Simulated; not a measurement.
## How Ca absorbs and reflects light

What colour and refractive index does Ca have at this level of theory?

Calculated with an electronic-structure code; DFT, PBE, plane-wave PAW, default files, scalar-relativistic, independent-particle optical response without local fields.

## (1) Set-up

Symmetry: Fm-3m, No. 225, cubic system. Conventional cell: a = 5.588 Å, b = 5.588 Å, c = 5.588 Å, α = 90.00°, β = 90.00°, γ = 90.00°. Nearest to Ca lie 12 Ca at 3.95 Å.

## (2) Ground state and bands

First the ground state: is it a metal or has it a gap?

This step: DFT, PBE, plane-wave PAW, default files, scalar-relativistic, ground state.

Input file input.yaml:

```yaml
crystal:
  lattice:
    - [0.0, 2.7942, 2.7942]
    - [2.7942, 0.0, 2.7942]
    - [2.7942, 2.7942, 0.0]
  atoms:
    - { symbol: Ca, position: [0.0, 0.0, 0.0] }
kpoints:
  mp_grid: { grid: [7, 7, 7] }
  band_path:
    path:
      - [[0.0, 0.0, 0.0], [0.5, 0.0, 0.5], [0.5, 0.25, 0.75], [0.375, 0.375, 0.75], [0.0, 0.0, 0.0], [0.5, 0.5, 0.5], [0.625, 0.25, 0.625], [0.5, 0.25, 0.75], [0.5, 0.5, 0.5], [0.375, 0.375, 0.75]]
      - [[0.625, 0.25, 0.625], [0.5, 0.0, 0.5]]
    npoints: 6
scf:
  occupations: { method: fermi_dirac, width: 0.05 }
  n_extra_bands: 6
hamiltonian:
  xc: pbe
  pseudopotentials: { kind: paw }
output:
  forces: true
  stress: true
  populations: true
  write_bands: true
  write_density: true
  write_potential: true
  elf: true
  volumetric_format: npy
```

Started as:

```sh
dft run input.yaml --threads 4 --pin off --max-ram 8192MiB --backend cpu --events-out ev --progress --plain --runs-dir out
```

Numbers of over 12 decimals in the logs are rounded to 6 here.

What it wrote:

```text
scf.n_extra_bands = 6 over 5 filled bands (N_el = 10.0): the run solves 11 bands
Engine: dft, x86_64-unknown-linux-gnu
Pseudopotentials: kind: paw
Pseudopotential: Ca, paw, valence charge 10, recommended cutoff 420 eV (normal), Ca.paw
Functional definition: PBE
  parameter kappa = 0.804
  parameter beta = 0.066725
  exchange = pbe_x(kappa = kappa, mu = beta*pi^2/3)
  correlation = pbe_c(beta = beta)
Crystal: 1 atoms, lattice volume = 43.632 Å³
Basis set: ecut = 420 eV, 869 PW (Γ), exchange–correlation on 54×54×54 points (8 copies of the dense FFT grid, shifted against one another)
Bands: 11, of which v1, the nominal top of the filled ones, is band 5 counted from 1 (4 counted from 0)
Symmetry: 48 space group operations
Space group: Fm-3m (ITA 225), of the structure as read, at distance tolerance 3.5e-5 Å
k-points: 20 of 343
Non-local potential: Ca, projectors of the file, l = 0: 3, l = 1: 2, l = 2: 2
PAW form: soft (Blöchl's): semilocal exchange-correlation on the pseudo side does not see the compensation charge
PAW one-centre angular grid: Ca, 110 points (default); XC on 64 Gauss nodes
Initial density: superposition of atomic densities (neutral atoms: chi_scale 0, normalization atom), corrected by the library's trained network
Initial wavefunctions: pseudopotential atomic-orbital guess
Functional: x = pbe(κ = 0.804, μ = 0.219515), c = pbe(β = 0.066725)
SCF iter   1: F=—  HF=-1816.868257 eV  |F-HF|=—  |Δ(HF+E_count)|=         —  Δρ=1.06e-3  dr2=7.71e-4  ethr=1.77e-3  ⟨swp⟩=6.9  Hψ=1789  notcnv=0  defer=1
preconditioner: auto → none  [insulator: Δε(μ)=0.175 eV  Ē_g=4.433 eV  σ=0.050 eV  W_gap=0.70  n_scr=8 (ndim 8)  ℏωp=8.0 eV  f_vac=0.000  D(μ)=1.02/eV (n_scr^D=8)  ε∞_Penn≈4.2]
SCF iter   2: F=—  HF=-1816.868298 eV  |F-HF|=—  |Δ(HF+E_count)|=   4.04e-5  Δρ=4.94e-4  dr2=8.63e-5  ethr=7.71e-6  ⟨swp⟩=2.5  Hψ=470  notcnv=0  defer=3
SCF iter   3: F=—  HF=-1816.868345 eV  |F-HF|=—  |Δ(HF+E_count)|=   4.73e-5  Δρ=1.45e-4  dr2=9.16e-6  ethr=8.63e-7  ⟨swp⟩=1.8  Hψ=244  notcnv=0  defer=3
iter 4 did not close the SCF: its close was put off for the readings that it lacked (scf_convergence_deferred on its scf_iter line)
SCF iter   4: F=-1816.868352 eV  HF=-1816.868352 eV  |F-HF|=6.01e-8  |Δ(HF+E_count)|=   6.89e-6  Δρ=1.48e-5  dr2=7.50e-8  ethr=9.16e-8  ⟨swp⟩=1.9  Hψ=227  notcnv=0  defer=3
iter 5 did not close the SCF: its close was put off for the readings that it lacked (scf_convergence_deferred on its scf_iter line)
SCF iter   5: F=-1816.868352 eV  HF=-1816.868352 eV  |F-HF|=1.30e-9  |Δ(HF+E_count)|=   7.81e-8  Δρ=1.85e-6  dr2=9.92e-10  ethr=7.50e-10  ⟨swp⟩=2.2  Hψ=290  notcnv=0  defer=3
SCF iter   6: F=-1816.868352 eV  HF=-1816.868352 eV  |F-HF|=2.14e-11  |Δ(HF+E_count)|=   1.33e-9  Δρ=2.07e-7  dr2=2.50e-11  ethr=9.92e-12  ⟨swp⟩=6.2  Hψ=1102  notcnv=0
SCF 1 converged in 6 iterations: F = -1816.868352 eV  dr2 = 2.50e-11
  greatest PAW one-centre occupation: 0.996 electrons in one spin orbital (limit 2), on the Ca atom at site 0 (counted from 0), in its partial waves of l = 0
NSCF: frozen V_eff on 62 k-points
SCF converged after 6 iterations
Free energy (F): -1816.868352 eV
Harris-Foulkes:  -1816.868352 eV  (|F-HF|=2.14e-11)
Internal energy: -1816.859027 eV  (E = F + TS)
E sigma→0 (E₀):  -1816.863690 eV
Entropy (-TS):   -0.009325 eV (-9.325 meV/atom)
Fermi energy:    4.727456 eV
--- Per-component energies (eV) ---
  E_band       = -178.252577
  E_kinetic    = 275.117662
  E_local      = -858.498423  (includes V_loc(G=0)·N_el)
  E_nonlocal   = 63.599186
  E_hartree    = 287.574713
  E_xc         = -135.741018
  E_vxc        = -169.177310  (∫ρ·V_xc dr)
  E_paw        = -858.219813  (= ΣΔE_a)
  E_vpaw       = -64.442948  (= ΣTr[D̂ρ^β])
  E_aug_tail   = -0.000006  (compensation charges beyond the density's cutoff)
  E_ewald      = -590.691329
  E_smearing   = -0.009325  (= −TS)
  E_closure    = 0.000000  (closes the sum)
  Σ components = -1816.868352   (vs F -1816.868352, Δ=0.00e0)
--- Forces (eV/Å), atoms counted from 1 ---
  atom   1  Ca     0.00000000     0.00000000     0.00000000
  max |Σ_I F_I| component: 6.37e-32 eV/Å
--- Stress (GPa, compression-positive) ---
       -0.523290       0.000000       0.000000
        0.000000      -0.523290       0.000000
        0.000000       0.000000      -0.523290
  P = ⅓ Tr σ = -0.5233 GPa (-5.233 kbar)
--- Band table (eV; the first three rows and the last of 20) ---
  k-point 0: bands = [... 1 lower, -18.3237, -18.3237, -18.3237, 0.7518, 6.9974, 6.9974, 6.9974, 8.0211, ... 2 higher]
  k-point 1: bands = [... 1 lower, -18.3468, -18.3269, -18.3269, 1.0872, 6.6594, 7.1032, 7.1032, 7.9426, ... 2 higher]
  k-point 2: bands = [... 1 lower, -18.3982, -18.3340, -18.3340, 2.0266, 5.8929, 7.0901, 7.0901, 8.1322, ... 2 higher]
  k-point 19: bands = [... 1 lower, -18.4081, -18.4007, -18.3633, 4.8200, 5.2728, 5.4433, 7.4077, 8.6642, ... 2 higher]
--- Löwdin populations: 1 site ---
  site symbol       q [e]
     0     Ca      9.4946
  spilling = 0.050544 (of n_electrons = 10.000000)
```

The job ended after 6.2 s (4 threads of Intel Xeon Platinum 8488C (Sapphire Rapids), shared host; peak memory 0.41 GiB; 2.3 s of CPU time).

Numbers from this step:

- free energy: -1816.8684 eV
- Fermi energy: 4.727 eV
- electrons: 10
- symmetry operations: 48
- pressure: -0.5233 GPa
- volume: 43.63 Å³
- gap on the path: 0 eV

There are states at the Fermi level within the smearing, so the occupations stay smeared and the carriers get a Drude term. The cell is left with a pressure of -0.5 GPa, as it stands unrelaxed at this level.

Electronic bands along the path, in eV, zero at the Fermi level; # counts the bands kept:

| point | #1 | #2 | #3 | #4 | #5 |
| --- | --- | --- | --- | --- | --- |
| Γ | -3.98 | 2.27 | 2.27 | 2.27 | 3.29 |
| halfway | -2.67 | 1.29 | 2.16 | 2.83 | 2.83 |
| X | -0.44 | 0.58 | 0.89 | 3.94 | 4.12 |
| halfway | -0.17 | 0.59 | 0.81 | 3.24 | 4.12 |
| W | 0.20 | 0.66 | 0.66 | 2.46 | 4.13 |
| halfway | 0.10 | 0.51 | 0.74 | 2.79 | 3.98 |
| K | 0.03 | 0.40 | 0.78 | 3.15 | 3.86 |
| halfway | -2.52 | 1.26 | 1.98 | 2.74 | 2.85 |
| Γ | -3.98 | 2.27 | 2.27 | 2.27 | 3.29 |
| halfway | -2.98 | 1.38 | 2.40 | 2.40 | 3.31 |
| L | -0.98 | -0.20 | 2.16 | 2.16 | 3.95 |
| halfway | -0.49 | -0.13 | 1.60 | 2.49 | 3.87 |
| U | 0.03 | 0.40 | 0.78 | 3.15 | 3.86 |
| halfway | 0.10 | 0.51 | 0.74 | 2.79 | 3.98 |
| W | 0.20 | 0.66 | 0.66 | 2.46 | 4.13 |
| halfway | -0.34 | -0.10 | 1.46 | 2.56 | 3.79 |
| L | -0.98 | -0.20 | 2.16 | 2.16 | 3.95 |
| halfway | -0.49 | -0.13 | 1.60 | 2.49 | 3.87 |
| K | 0.03 | 0.40 | 0.78 | 3.15 | 3.86 |
| jump to U | 0.03 | 0.40 | 0.78 | 3.15 | 3.86 |
| halfway | -0.30 | 0.57 | 0.85 | 3.64 | 4.06 |
| X | -0.44 | 0.58 | 0.89 | 3.94 | 4.12 |

The electronic bands as a text plot (rows in eV, shown from -4.0 to 4.6 only):

```
    4.4 |          *   *                        *    *        **
    4.0 |       *************            ***********  ***********
    3.7 |    **** **     **  **        **   ****    **     *** *
    3.3 |**** **           **  ********                       *
    3.0 | *  *      *   ***  ***              ***            *
    2.6 |  **        ***   *****            **   *****     **
    2.3 |**  *                 *************          *****
    1.9 |  **                **     **    **          ** **
    1.6 |     **           **  *      *     *        *     *
    1.2 |    *  *            **              *      *       *
    0.8 |     ***************          *      ******         ****
    0.5 |        *********                     *** *         ****
    0.1 |           ******              *     *******        *
   -0.2 |         **                     *****       ******** **
   -0.6 |        *        *                **         *   **    *
   -0.9 |       *                        **            ***
   -1.3 |
   -1.7 |     **           **           *
   -2.0 |
   -2.4 |                    **        *
   -2.7 |    *
   -3.1 |                             *
   -3.4 |  **                  *    **
   -3.8 |**                     ****
         Γ       X    W  K        Γ      L     U  W     L   K|U X
```

ELF in the ac plane of the conventional cell at fractional y = 0.000, with atoms of Ca within 0.2 Å of it. It is the smooth field of the valence electrons, not physical close to the nuclei.

Ten even steps from '0' (0.08) to '9' (0.85), each cell a mean:
```
996016777730389
972026666640058
210134333442002
012320000013210
555300354101455
776204999710477
775107999930377
775106999820477
666202798500466
334310121002443
000232100133100
530035555541015
994026777640179
997015777730399
```

Valence density in the ac plane of the conventional cell at fractional y = 0.000, with atoms of Ca within 0.2 Å of it. It is the smooth field of the valence electrons, not physical close to the nuclei.

Ten even steps from '_' (0.0 e/Å³) to '@' (6.4 e/Å³), each cell a mean:
```
%%==..____________________::##
--..________________________::
______________________________
______________________________
______________________________
____________--++==..__________
__________..**@@%%--__________
__________..++%%##::__________
____________..--::____________
______________________________
______________________________
______________________________
++::______________________..==
@@++..____________________--%%
```

## (3) Spectrum

The spectrum is a sum over vertical transitions between filled and empty bands at the fixed density, so many empty bands are needed.

This step: DFT, PBE, plane-wave PAW, default files, scalar-relativistic, independent-particle optical response without local fields.

input.yaml, the sections that differ from step 2:

```yaml
kpoints:
  mp_grid: { grid: [9, 9, 9] }
scf:
  occupations: { method: fermi_dirac, width: 0.05 }
output:
  optics:
    e_range: [0, 20]
    de: 0.05
    sigma: 0.15
    drude_damping: 0.05
    nscf_kmesh: { grid: [10, 10, 10] }
    bands: { spectra_wanted_up_to: 20 }
# crystal, hamiltonian: as in step 2
```

What it wrote:

```text
[...]
Crystal: 1 atoms, lattice volume = 43.632 Å³
Basis set: ecut = 420 eV, 869 PW (Γ)
Bands: 9, of which v1, the nominal top of the filled ones, is band 5 counted from 1 (4 counted from 0)
Symmetry: 48 space group operations
[...]
k-points: 35 of 729
[...]
SCF iter   1: F=—  HF=-1816.860856 eV  |F-HF|=—  |Δ(HF+E_count)|=         —  Δρ=7.76e-4  dr2=3.65e-4  ethr=1.77e-3  ⟨swp⟩=5.9  Hψ=2596  notcnv=0
[...]
SCF iter   9: F=-1816.860986 eV  HF=-1816.860986 eV  |F-HF|=0.00e0  |Δ(HF+E_count)|=  7.28e-12  Δρ=9.09e-9  dr2=4.18e-14  ethr=1.00e-12  ⟨swp⟩=2.0  Hψ=632  notcnv=0
SCF 1 converged in 9 iterations: F = -1816.860986 eV  dr2 = 4.18e-14
[...]
NSCF: frozen V_eff on 47 k-points
output.optics: what the bands over the 27 summed would add to eps1, eps2 and the energy-loss function is held between a lower and an upper bound (5 Lanczos steps). eps1, eps2 and their loss function (loss_summed_bands) are given on every row as the summed bands alone make them. Along an axis, on a row where the two bounds hold the loss function to about 1 % of the greater of itself and 0.5 % of |1/eps|, its cell (loss_completed) is given, with the completed eps1 and eps2 that it is formed of (a cell that is left empty reads nan in the table and null in the record). The two bounds hold it so along every axis on all 400 rows up to 20.000 eV. [rest of the remark cut]
SCF converged after 9 iterations
Free energy (F): -1816.860986 eV
[...]
Internal energy: -1816.849089 eV  (E = F + TS)
E sigma→0 (E₀):  -1816.855038 eV
Entropy (-TS):   -0.011898 eV (-11.898 meV/atom)
Fermi energy:    4.712595 eV
[...]
--- Band table (eV; the first three rows and the last of 35) ---
[...]
```

Elapsed: 4.1 s, on 4 threads; peak memory 0.9 GiB; 15 s of CPU time.

Numbers from this step:

```
main peak of the optical conductivity above 1 eV, first axis : 4.928 eV
centre of weight of the strongest loss peak in the window    : 8.015 eV
Drude plasma energy, first axis                              : 4.235 eV
bands summed                                                 : 27
spectra valid up to                                          : 24.10 eV
program's estimate of the k-sum error in Im epsilon          : 0.22 %
electrons in the f-sum                                       : 7.207
```

The Im ε, any direction has structure finer than the step of the table below, so its rows give means over 0.5 eV, whole bins alone (the curve runs from 0.3 to 20 eV). Peaks (eV: height): 4.90: 5.34.

Im ε, any direction against photon energy; means over each step:

photon energy (eV), Im ε, any direction and a bar:
```
      1.0         20 ##############################
      1.5         10 ###############
      2.0          4 #####
      2.5          2 ###
      3.0          2 ###
      3.5          1 ##
      4.0          2 ###
      4.5          3 #####
      5.0          4 #######
      5.5          2 ##
      6.0          1 #
      6.5          0 #
      7.0          0 
      7.5          0 
      8.0          0 
      8.5          0 
      9.0          0 
      9.5          0 
     10.0          0 
     10.5          0 
     11.0          0 
     11.5          0 
     12.0          0 
     12.5          0 
     13.0          0 
     13.5          0 
     14.0          0 
     14.5          0 
     15.0          0 
     15.5          0 
     16.0          0 
     16.5          0 
     17.0          0 
     17.5          0 
     18.0          0 
     18.5          0 
     19.0          0 
     19.5          0
```

The Re ε, any direction by photon energy:

photon energy (eV), Re ε, any direction and a bar from the least value:
```
      0.5        -77 
      1.0        -17 #######################
      1.5        -16 #######################
      2.0         -8 ##########################
      2.5         -4 ############################
      3.0         -2 #############################
      3.5         -1 #############################
      4.0          1 ##############################
      4.5          1 ##############################
      5.0         -2 #############################
      5.5         -2 #############################
      6.0         -1 #############################
      6.5         -1 #############################
      7.0          0 #############################
      7.5          0 #############################
      8.0          0 #############################
      8.5          0 ##############################
      9.0          0 ##############################
      9.5          0 ##############################
     10.0          1 ##############################
     10.5          1 ##############################
     11.0          1 ##############################
     11.5          1 ##############################
     12.0          1 ##############################
     12.5          1 ##############################
     13.0          1 ##############################
     13.5          1 ##############################
     14.0          1 ##############################
     14.5          1 ##############################
     15.0          1 ##############################
     15.5          1 ##############################
     16.0          1 ##############################
     16.5          1 ##############################
     17.0          1 ##############################
     17.5          1 ##############################
     18.0          1 ##############################
     18.5          1 ##############################
     19.0          1 ##############################
     19.5          1 ##############################
     20.0          1 ##############################
```

Values under 1 per cm are given as 1. Table of absorption coefficient, any direction by photon energy:

| photon energy (eV) | absorption coefficient, any direction (1/cm) |
| --- | --- |
| 1 | 4.8e5 |
| 2 | 5.9e5 |
| 3 | 5.0e5 |
| 4 | 3.4e5 |
| 5 | 9.6e5 |
| 6 | 7.5e5 |
| 7 | 5.0e5 |
| 8 | 2.5e5 |
| 9 | 1.1e5 |
| 10 | 64991 |
| 11 | 44729 |
| 12 | 20280 |
| 13 | 11424 |
| 14 | 8802 |
| 15 | 10014 |
| 16 | 10366 |
| 17 | 10629 |
| 18 | 11477 |
| 19 | 14404 |
| 20 | 17897 |

The loss function −Im 1/ε at q → 0, any direction has structure finer than the step of the table below, so its rows give means over 1 eV, whole bins alone (the curve runs from 0.3 to 20 eV). Peaks (eV: height): 3.6: 1.04, 8.0: 4.61.

The loss function −Im 1/ε at q → 0, any direction by energy loss; means over each step:

| energy loss (eV) | loss function −Im 1/ε at q → 0, any direction |
| --- | --- |
| 1 | 0.0223 |
| 2 | 0.0498 |
| 3 | 0.237 |
| 4 | 0.526 |
| 5 | 0.201 |
| 6 | 0.326 |
| 7 | 1.24 |
| 8 | 3.90 |
| 9 | 1.40 |
| 10 | 0.366 |
| 11 | 0.167 |
| 12 | 0.0528 |
| 13 | 0.0219 |
| 14 | 0.0139 |
| 15 | 0.0124 |
| 16 | 0.0113 |
| 17 | 0.0100 |
| 18 | 0.00951 |
| 19 | 0.0105 |

The refractive index n and extinction k by photon energy:

| photon energy (eV) | n | k |
| --- | --- | --- |
| 0.5 | 2.03 | 9.01 |
| 1.0 | 2.26 | 4.75 |
| 1.5 | 1.14 | 4.14 |
| 2.0 | 0.584 | 2.92 |
| 2.5 | 0.491 | 2.03 |
| 3.0 | 0.593 | 1.65 |
| 3.5 | 0.470 | 1.03 |
| 4.0 | 1.26 | 0.827 |
| 4.5 | 1.43 | 0.987 |
| 5.0 | 1.33 | 1.90 |
| 5.5 | 0.505 | 1.55 |
| 6.0 | 0.344 | 1.24 |
| 6.5 | 0.243 | 0.961 |
| 7.0 | 0.229 | 0.706 |
| 7.5 | 0.264 | 0.488 |
| 8.0 | 0.347 | 0.309 |
| 8.5 | 0.457 | 0.188 |
| 9.0 | 0.562 | 0.118 |
| 9.5 | 0.647 | 0.0830 |
| 10.0 | 0.719 | 0.0641 |
| 10.5 | 0.765 | 0.0613 |
| 11.0 | 0.797 | 0.0401 |
| 11.5 | 0.837 | 0.0254 |
| 12.0 | 0.872 | 0.0167 |
| 12.5 | 0.903 | 0.0108 |
| 13.0 | 0.932 | 0.00867 |
| 13.5 | 0.954 | 0.00697 |
| 14.0 | 0.976 | 0.00620 |
| 14.5 | 0.995 | 0.00660 |
| 15.0 | 1.01 | 0.00659 |
| 15.5 | 1.03 | 0.00639 |
| 16.0 | 1.04 | 0.00639 |
| 16.5 | 1.06 | 0.00626 |
| 17.0 | 1.07 | 0.00617 |
| 17.5 | 1.09 | 0.00634 |
| 18.0 | 1.10 | 0.00629 |
| 18.5 | 1.12 | 0.00676 |
| 19.0 | 1.14 | 0.00748 |
| 19.5 | 1.15 | 0.00762 |
| 20.0 | 1.17 | 0.00883 |

From ε follow the optical constants at some laser and lamp lines:

| wavelength (nm) | n | k | R (%) | 1/α |
| --- | --- | --- | --- | --- |
| 1064 | 2.09 | 4.646 | 73.2 | 18 nm |
| 800 | 1.03 | 3.991 | 79.4 | 16 nm |
| 532 | 0.47 | 2.310 | 74.8 | 18 nm |
| 450 | 0.60 | 1.775 | 57.9 | 20 nm |
| 365 | 0.46 | 1.217 | 49.3 | 24 nm |
| 248 | 1.33 | 1.902 | 41.2 | 10 nm |
| 193 | 0.25 | 1.004 | 60.7 | 15 nm |

In reflection the computed colour is faintly yellow: x = 0.334, y = 0.358, luminous reflectivity 76 %.

## (4) Outcome

```json
{
  "gap on the path": "0 eV",
  "main peak of the optical conductivity above 1 eV, first axis": "4.93 eV",
  "Drude plasma energy, first axis": "4.23 eV",
  "centre of weight of the strongest loss peak in the window, first axis": "8.02 eV"
}
```

**Reading.** At this level (PBE, independent particles) Ca is a metal with a Drude plasma energy of 4.2 eV; it reflects 76 % at 550 nm. Along x the bare Drude plasma energy is 4.2 eV; Re ε first rises through zero at 3.67 eV. The strongest loss structure up to 20 eV has its centre of weight at 8.0 eV; a free-electron gas of the 7.2 electrons in the f-sum would put its plasmon at 15.1 eV. In reflection the computed colour is faintly yellow: x = 0.334, y = 0.358, luminous reflectivity 76 %. In the base run ε includes the program's bounded estimate of what the bands above those summed add. The carriers' damping of 0.05 eV is typed, not computed; at 0.8 eV the carriers give 8 % of Im ε along the first axis; the rest comes from the sum over bands, which at low energy also holds close bands and the noise of the mesh. The Fermi-Dirac width of 0.05 eV acts as an electron temperature of 580 K in the carriers' term.

[Logs are printed without paths, hosts, clocks, repeated set-up lines and the standing remarks that a program may print on its own settings, such as how far it seeks lower states.]

[Hosts, paths, dates, database ids (printed as entryN), source tags and the programs' standing remarks are cut or masked in the printed files.]
